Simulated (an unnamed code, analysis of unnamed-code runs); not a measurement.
## A defect in a sheet: Sn_S in monolayer ReS2

We look for the structure, spin, formation energy and gap states of neutral Sn_S in monolayer ReS2. Model: a cell of 48 host atoms with 1 S taken out and 1 Sn put in.

Calculated with the unnamed code; plane-wave PAW DFT, PBE; supercells relaxed in a periodic cell with vacuum, the primitive cell and the final single points with the Coulomb interaction cut along the normal.

This is a report of a sequence of runs, with most program output left out.

**1. Set-up**

The cell holds 48 atoms: 16 Re, 31 S and 1 Sn. Its edges and angles: a = 13.021 Å, b = 12.812 Å, c = 34.000 Å, α = 90.0°, β = 90.0°, γ = 118.8°. It derives from ReS2 (ReS2 monolayer (from P-1)), repeated 2×2×1. Vacuum lies along c. Nearest the centre at fractional (0.646, 0.561, 0.546): Sn44 at 0.00 Å, Re37 at 2.33 Å, Re26 at 2.42 Å, Re40 at 2.43 Å, S47 at 3.12 Å, S43 at 3.14 Å, S41 at 3.24 Å, S45 at 3.29 Å.

Coordinates:

```xyz
48
Lattice="13.0215 0.0068 0.0000 -6.1862 11.2194 0.0000 0.0000 0.0000 34.0000" Properties=species:S:1:pos:R:3
Re    0.0020   -0.0021   16.9446
Re   -0.2663    4.9216   17.0554
Re    5.0226    2.3972   16.9860
Re    1.2239    2.5258   17.0140
S     3.0653    1.4318   15.8165
S     1.5978    4.4456   15.6462
S     4.6487    0.4773   18.3538
S     1.5216    0.6820   18.5700
S     3.1811    3.4911   18.1835
S    -0.0673    1.6444   15.2506
S    -0.1969    3.2752   18.7494
S    -1.7858    4.2375   15.4300
Re   -3.0910    5.6077   16.9446
Re   -3.3594   10.5313   17.0554
Re    1.9295    8.0069   16.9860
Re   -1.8692    8.1355   17.0140
S    -0.0277    7.0415   15.8165
S    -1.4953   10.0553   15.6462
S     1.5556    6.0870   18.3538
S    -1.5715    6.2918   18.5700
S     0.0881    9.1008   18.1835
S    -3.1604    7.2541   15.2506
S    -3.2900    8.8849   18.7494
S    -4.8789    9.8472   15.4300
Re    6.5128    0.0014   16.9446
Re    6.2444    4.9250   17.0554
Re   11.5333    2.4006   16.9860
Re    7.7346    2.5292   17.0140
S     9.5761    1.4352   15.8165
S     8.1086    4.4490   15.6462
S    11.1594    0.4807   18.3538
S     8.0323    0.6855   18.5700
S     9.6919    3.4945   18.1835
S     6.4434    1.6478   15.2506
S     6.3138    3.2786   18.7494
S     4.7249    4.2409   15.4300
Re    3.4197    5.6111   16.9446
Re    3.1514   10.5347   17.0554
Re    8.4403    8.0103   16.9860
Re    4.6416    8.1389   17.0140
S     6.4830    7.0450   15.8165
S     5.0155   10.0588   15.6462
S     8.0663    6.0904   18.3538
Sn    4.9392    6.2952   18.5700
S     6.5988    9.1043   18.1835
S     3.3503    7.2575   15.2506
S     3.2207    8.8883   18.7494
S     1.6318    9.8506   15.4300
```

The cell's shortest repeat is 12.8 Å.

**2. The perfect sheet**

One layer is cut from the bulk crystal and relaxed, atoms and in-plane cell, with the Coulomb interaction cut along the normal so that the layer doesn't feel its images.

The input, cell/input.yaml:

```yaml
crystal:
  lattice:
    - [6.503301, 0.0, 0.0]
    - [-3.092483, 5.602696, 0.0]
    - [0.0, 0.0, 27.474152]
  atoms:
    - { symbol: Re, position: [0.0, 0.0, 0.4982485] }
    - { symbol: Re, position: [0.375957, 0.8767373, 0.5017269] }
    - { symbol: Re, position: [0.9747535, 0.4268633, 0.4995333] }
    - { symbol: Re, position: [0.4012023, 0.4498683, 0.5004403] }
    - { symbol: S, position: [0.5923179, 0.2553675, 0.456875] }
    - { symbol: S, position: [0.6208285, 0.7909729, 0.4508607] }
    - { symbol: S, position: [0.7550641, 0.0857218, 0.5491285] }
    - { symbol: S, position: [0.291657, 0.120858, 0.5566889] }
    - { symbol: S, position: [0.7836173, 0.6213516, 0.5431039] }
    - { symbol: S, position: [0.1274601, 0.2916393, 0.4367742] }
    - { symbol: S, position: [0.2484437, 0.5851185, 0.5632258] }
    - { symbol: S, position: [0.0842409, 0.7559072, 0.4433164] }
  periodic: [true, true, false]
basis:
  ecutwfc: 420
  xc_grid: 2
hamiltonian:
  xc: pbe
  pseudopotentials: { kind: paw, paw: { folder: soft_1 } }
kpoints:
  mp_grid: { grid: [6, 6, 1] }
scf:
  occupations: { method: fermi_dirac, width: 0.02 }
  max_iter: 80
relax:
  f_tol: 0.005
  max_steps: 60
  cell: {}
output:
  forces: true
checkpoint:
  write: "../cell.run"
  compress: false
  write_wavefunctions: false
  write_every: 100000
```

Started as:

```sh
> dft run input.yaml --threads 32 --pin off --max-ram 84787MiB --backend cuda --events-out ev --progress --plain --runs-dir out --max-vram 78GiB
```

Run time: 6.4 s. Hardware: 1 × NVIDIA GB200 with 32 threads of Arm Neoverse V2, shared host; peak memory 1.3 GiB; 74 s of CPU time.

The in-plane vectors went from 6.503 and 6.400 Å, as in the bulk, to 6.511 and 6.406 Å; the layer is 3.50 Å thick between its outer atoms.

**3. Does the sheet stay flat and symmetric?**

The defect-free supercell is relaxed from atoms displaced by 0.08 Å at random. A buckling or a charge-density wave of the sheet itself would otherwise be counted to the defect.

The input, pristine.relax/input.yaml:

```yaml
crystal:
  lattice:
    - [13.0214917033, 0.0068413941, 0.0]
    - [-6.1861524594, 11.2194263267, 0.0]
    - [0.0, 0.0, 15.0]
  atoms:
    - { symbol: Re, position: [6.93662e-05, -0.0001832564, 0.4963077326] }
    - { symbol: Re, position: [0.1878924557, 0.4385503642, 0.5036922304] }
    - { symbol: Re, position: [0.4870800446, 0.2133652391, 0.4990680164] }
    - { symbol: Re, position: [0.2008817001, 0.2250018211, 0.5009319516] }
[... 38 atom lines left out ...]
    - { symbol: S, position: [0.8771023596, 0.5423136318, 0.5902524244] }
    - { symbol: S, position: [0.6456876487, 0.5607022565, 0.6046643786] }
    - { symbol: S, position: [0.8920129703, 0.8109280433, 0.5789009424] }
    - { symbol: S, position: [0.5644384197, 0.6465237283, 0.383370323] }
    - { symbol: S, position: [0.6235234084, 0.7918433616, 0.616629677] }
    - { symbol: S, position: [0.5422741283, 0.877664817, 0.3953356639] }
basis:
  ecutwfc: 420
  xc_grid: 2
hamiltonian:
  xc: pbe
  pseudopotentials: { kind: paw, paw: { folder: soft_1 } }
kpoints:
  mp_grid: { grid: [2, 2, 1] }
scf:
  occupations: { method: fermi_dirac, width: 0.01 }
  max_iter: 80
output:
  forces: true
relax:
  f_tol: 0.015
  max_steps: 100
  random_displacement: { amplitude: 0.08, seed: 7035 }
```

Elapsed: 4.5 s, on 1 × NVIDIA GB200 with 32 threads; peak memory 1.4 GiB.

At a 2×2×1 Γ-centred mesh the symmetric supercell lies within 1 meV an atom of the primitive cell's dense mesh.

It returns to the energy of the symmetric cell, so the symmetric sheet is kept as the host.

**4. Band edges against the vacuum level**

With the interaction cut along the normal, the potential far from the sheet is the zero of energy, so band edges and defect states of different cells share one scale, as long as a cell has no dipole along the normal.

The input, host/input.yaml:

```yaml
crystal:
  lattice:
    - [6.5107458517, 0.0034206971, 0.0]
    - [-3.0930762297, 5.6097131633, 0.0]
    - [0.0, 0.0, 34.0]
  atoms:
    - { symbol: Re, position: [0.0001387325, -0.0003665129, 0.4983710585] }
    - { symbol: Re, position: [0.3757849115, 0.8771007284, 0.5016289252] }
    - { symbol: Re, position: [0.9741600893, 0.4267304782, 0.4995888308] }
    - { symbol: Re, position: [0.4017634003, 0.4500036422, 0.5004111551] }
    - { symbol: S, position: [0.5918979795, 0.2548782895, 0.4651908296] }
    - { symbol: S, position: [0.621719317, 0.7921073975, 0.4601828233] }
    - { symbol: S, position: [0.7542047192, 0.0846272637, 0.539817246] }
    - { symbol: S, position: [0.2913752974, 0.1214045131, 0.5461754611] }
    - { symbol: S, position: [0.7840259406, 0.6218560865, 0.5348092393] }
    - { symbol: S, position: [0.1288768394, 0.2930474567, 0.4485457307] }
    - { symbol: S, position: [0.2470468167, 0.5836867232, 0.5514542693] }
    - { symbol: S, position: [0.0845482567, 0.7553296339, 0.4538245576] }
  periodic: [true, true, false]
basis:
  ecutwfc: 420
  xc_grid: 2
hamiltonian:
  xc: pbe
  pseudopotentials: { kind: paw, paw: { folder: soft_1 } }
kpoints:
  mp_grid: { grid: [4, 4, 1] }
  band_path: { path: [VBM, CBM], npoints: 1 }
scf:
  occupations: { method: fixed }
  max_iter: 80
output:
  forces: true
  eigenvalues: true
  write_potential: true
  volumetric_format: npy
```

The job ended after 4.1 s (1 × NVIDIA GB200 with 32 threads; peak memory 1.8 GiB; 30 s of CPU time).

No search for the edges ended, so they are those of this mesh alone, and the true gap can be smaller. The valence top lies 5.82 eV and the conduction bottom 4.39 eV below the vacuum level: a gap of 1.43 eV.

**5. Relaxing the neutral defect**

Atoms start from random displacements, so no symmetry is imposed. The relaxation runs in a plain periodic cell, 17 Å high against 34 Å with the cut-off, with 14 Å between the perfect sheet and its image; that is cheaper, but a defect with a dipole feels the field of its images there. Several total moments are run in turn (0 without spin polarisation, the others held), because an open shell can settle in more than one spin state.

The input, q0.relax/input.yaml:

```yaml
crystal:
  lattice:
    - [13.0214917, 0.00684139, 0.0]
    - [-6.18615246, 11.21942633, 0.0]
    - [0.0, 0.0, 17.0]
  atoms:
    - { symbol: Re, position: [6.937e-05, -0.00018326, 0.49674212] }
    - { symbol: Re, position: [0.18789246, 0.43855036, 0.50325785] }
    - { symbol: Re, position: [0.48708004, 0.21336524, 0.49917766] }
    - { symbol: Re, position: [0.2008817, 0.22500182, 0.50082231] }
    - { symbol: S, position: [0.29594899, 0.12743914, 0.43038166] }
    - { symbol: S, position: [0.31085966, 0.3960537, 0.42036565] }
    - { symbol: S, position: [0.37710236, 0.04231363, 0.57963449] }
    - { symbol: S, position: [0.14568765, 0.06070226, 0.59235092] }
[... 36 atom lines left out ...]
    - { symbol: S, position: [0.89201297, 0.81092804, 0.56961848] }
    - { symbol: S, position: [0.56443842, 0.64652373, 0.39709146] }
    - { symbol: S, position: [0.62352341, 0.79184336, 0.60290854] }
    - { symbol: S, position: [0.54227413, 0.87766482, 0.40764912] }
basis:
  ecutwfc: 420
  xc_grid: 2
hamiltonian:
  xc: pbe
  pseudopotentials: { kind: paw, paw: { folder: soft_1 } }
kpoints:
  mp_grid: { grid: [2, 2, 1] }
scf:
  occupations: { method: fixed }
  max_iter: 80
output:
  forces: true
relax:
  f_tol: 0.02
  max_steps: 80
  random_displacement: { amplitude: 0.03, seed: 6985 }
```

It took 13 s on 1 × NVIDIA GB200 with 32 threads; peak memory 1.6 GiB.

In the next tables energies count from the displaced start, and moves from the positions in the input.

Step by step:

| step | energy less that of the first step (eV) | largest force component (eV/Å) |
| --- | --- | --- |
| 1 | 0.0000 | 8.5383 |
| 2 | -2.1500 | 2.5508 |
| 3 | -2.7532 | 2.1240 |
| 4 | -3.1643 | 0.7092 |
| 5 | -3.3141 | 0.7831 |
| 6 | -3.4749 | 0.7216 |
| 7 | -3.5472 | 0.4809 |
| 8 | -3.5850 | 0.2219 |
| 9 | -3.5554 | 0.3762 |
| 10 | -3.5991 | 0.0530 |
| 11 | -3.5997 | 0.0302 |
| 12 | -3.6000 | 0.0057 |

Relaxation step 9 was tried and not accepted.

The atoms that moved most (Å, from the sites as typed, ahead of the random displacement, the mean shift of all atoms taken out):

```
atom      dx      dy      dz  length
Sn44  -0.303  -0.208   0.742   0.828
Re26  -0.054   0.135  -0.016   0.146
Re40   0.083  -0.094  -0.034   0.130
 S41   0.059   0.031  -0.105   0.125
 S47   0.056  -0.107   0.000   0.121
 S35  -0.019   0.092  -0.013   0.095
Re37  -0.040  -0.012  -0.082   0.092
 S43  -0.054   0.047  -0.028   0.077
```

Neighbours of the ideal centre at the end:

```
atom  distance (Å)
Sn44         0.827
Re26         2.334
Re40         2.374
Re37         2.414
 S47         2.993
 S43         3.090
 S45         3.227
 S35         3.231
```

All neutral relaxations:

```
moment (μB)  filling    outcome  structures computed  largest displacement from the input (Å)  added thickness (Å)  time
          0    fixed  converged                   12                                     0.83                 0.62  13 s
          2  smeared  converged                    8                                     0.71                 0.56  20 s
```

With the common shift of the atoms taken out, the largest displacement is 0.83 Å, and the sheet with its defect is 0.62 Å thicker than the perfect one.

**6. Energies and states on the vacuum scale**

Single points with the cut-off give energies without the images along the normal, and levels against the vacuum; the images in the plane remain.

The cell differs from the one that the last finished run ended in (c 17.000 → 34.000 Å).

The input, q0.point.pbe/input.yaml:

```yaml
crystal:
  lattice:
    - [13.0214917, 0.00684139, 0.0]
    - [-6.18615246, 11.21942633, 0.0]
    - [0.0, 0.0, 34.0]
  atoms:
    - { symbol: Re, position: [-0.00088655, -0.00243479, 0.49783281] }
    - { symbol: Re, position: [0.18644839, 0.43775193, 0.50091605] }
[... 23 atom lines left out ...]
    - { symbol: Re, position: [0.6896355, 0.45044359, 0.50112574] }
[... 10 atom lines left out ...]
    - { symbol: Re, position: [0.4966458, 0.49860491, 0.49593067] }
[... 2 atom lines left out ...]
    - { symbol: Re, position: [0.70342983, 0.7164841, 0.49936355] }
[... 2 atom lines left out ...]
    - { symbol: S, position: [0.87508053, 0.54638387, 0.53895523] }
    - { symbol: Sn, position: [0.61377006, 0.54206963, 0.56797158] }
[... 2 atom lines left out ...]
    - { symbol: S, position: [0.62347453, 0.78218303, 0.55140576] }
    - { symbol: S, position: [0.54635995, 0.87955034, 0.45439038] }
  periodic: [true, true, false]
basis:
  ecutwfc: 420
  xc_grid: 2
hamiltonian:
  xc: pbe
  pseudopotentials: { kind: paw, paw: { folder: soft_1 } }
kpoints:
  mp_grid: { grid: [2, 2, 1] }
scf:
  occupations: { method: fixed }
  max_iter: 80
output:
  forces: true
  eigenvalues: true
  eigenstates: { localisation: true }
  populations: true
  band_densities: [{ bands: [v1, v1] }, { bands: [c1, c1] }]
  dos: { e_range: [-4, 4], de: 0.05, method: smearing }
  write_density: true
  write_potential: true
  volumetric_format: npy
checkpoint:
  write: "../q0.point.pbe.run"
  compress: false
  write_wavefunctions: false
  write_every: 100000
```

Run time: 7.5 s. Hardware: 1 × NVIDIA GB200 with 32 threads; peak memory 4.7 GiB.

With the cut-off the largest force on the relaxed structure is 0.008 eV/Å, so the structure stays at rest.

From eigenstates.tsv, first k-point; energies on the run's zero. The participation number counts the atoms that a state is spread over, of 48; bands count from 0.

```csv
spin,band,energy (eV),occupation,participation,largest share on,share
both,214,-6.078,2.00,26.8,Re37,0.09
both,215,-6.031,2.00,33.9,Re14,0.06
both,216,-5.993,2.00,23.3,Re26,0.10
both,217,-5.826,2.00,25.9,Re37,0.09
both,218,-5.666,2.00,27.5,Re40,0.06
both,219,-5.337,2.00,10.9,Re37,0.24
both,220,-4.684,0.00,13.5,Re40,0.16
both,221,-4.231,0.00,23.1,Re14,0.09
both,222,-4.078,0.00,26.4,Re14,0.07
both,223,-4.006,0.00,26.7,Re38,0.08
both,224,-3.913,0.00,20.4,Re25,0.11
```

Under PBE at the first k-point of a 2×2×1 Γ-centred mesh, the highest filled state is spread over 11 of 48 atoms, and the lowest empty one, 0.65 eV above it, is spread over 13 of 48 atoms.

Formation energy from total energies, with S (S12 rings, Pnnm; not the stable S8 form) and Sn (alpha-Sn (diamond)) as references:

| total moment (μB) | formation energy (eV) |
| --- | --- |
| 0 | 2.43 |
| 2 | 2.68 |

At the limits that the elements set: 1.54 eV (Re-rich) and 2.43 eV (S-rich); other compounds of these elements are not counted.

Levels in the gap that spread over about a quarter of the atoms at most (wider ones, and those within about 0.1 eV of an edge, are left out):

```csv
spin,occupation,above the perfect sheet's valence top (eV),atoms it spreads over
both,2.00,0.48,10.9
both,0.00,1.13,13.5
```

**7. What came out**

```yaml
valence_top_of_the_perfect_sheet_below_vacuum: 5.82 eV
gap_of_the_perfect_sheet_pbe_on_this_mesh_alone: 1.43 eV
largest_displacement_common_shift_taken_out: 0.83 Å
atoms_nearest_to_the_centre: Sn 0.83, Re 2.33, Re 2.37, Re 2.41, S 2.99, S 3.09 Å
formation_energy_elements_as_references_pbe: 2.43 eV
moment_of_the_lowest_state_among_those_obtained: 0 μB
levels_over_0p1_ev_inside_the_gap_on_about_a_quarter_of_the_atoms_or_fewer: 2
further_levels_over_0p1_ev_inside_the_gap_spread_wider: 1
```

What this shows: Under PBE the neutral defect costs 2.43 eV against the perfect sheet and the elements' reference phases, lowest with the moment held at 0 μB; the state with 2 μB lies 0.26 eV higher. 2 localised Kohn–Sham levels lie inside the gap, counting those on about a quarter of the atoms or fewer and clear of the band edges; the highest filled one is 0.48 eV above the valence top; the lowest empty one is 0.30 eV below the conduction bottom. 1 more level lies inside the gap, spread over more atoms. What this leaves open: the images lie 12.8 Å apart in the plane; semilocal functionals make the gap too small and spread bound carriers; Kohn–Sham levels are not transition levels, and excitons, strong in sheets, are left out; spin–orbit coupling, which matters for the heavy atoms here, is left out; a free-standing sheet, no substrate.

[Logs are printed without paths, hosts, clocks, repeated set-up lines and the standing remarks that a program may print on its own settings, such as how far it seeks lower states.]

[Hosts, paths, dates, database ids (printed as entryN), source tags and the programs' standing remarks are cut or masked in the printed files.]

[Maps of the electrostatic potential energy from the unnamed code leave out the sawtooth potential of an applied field or a dipole correction, so their vacuum need not be flat.]
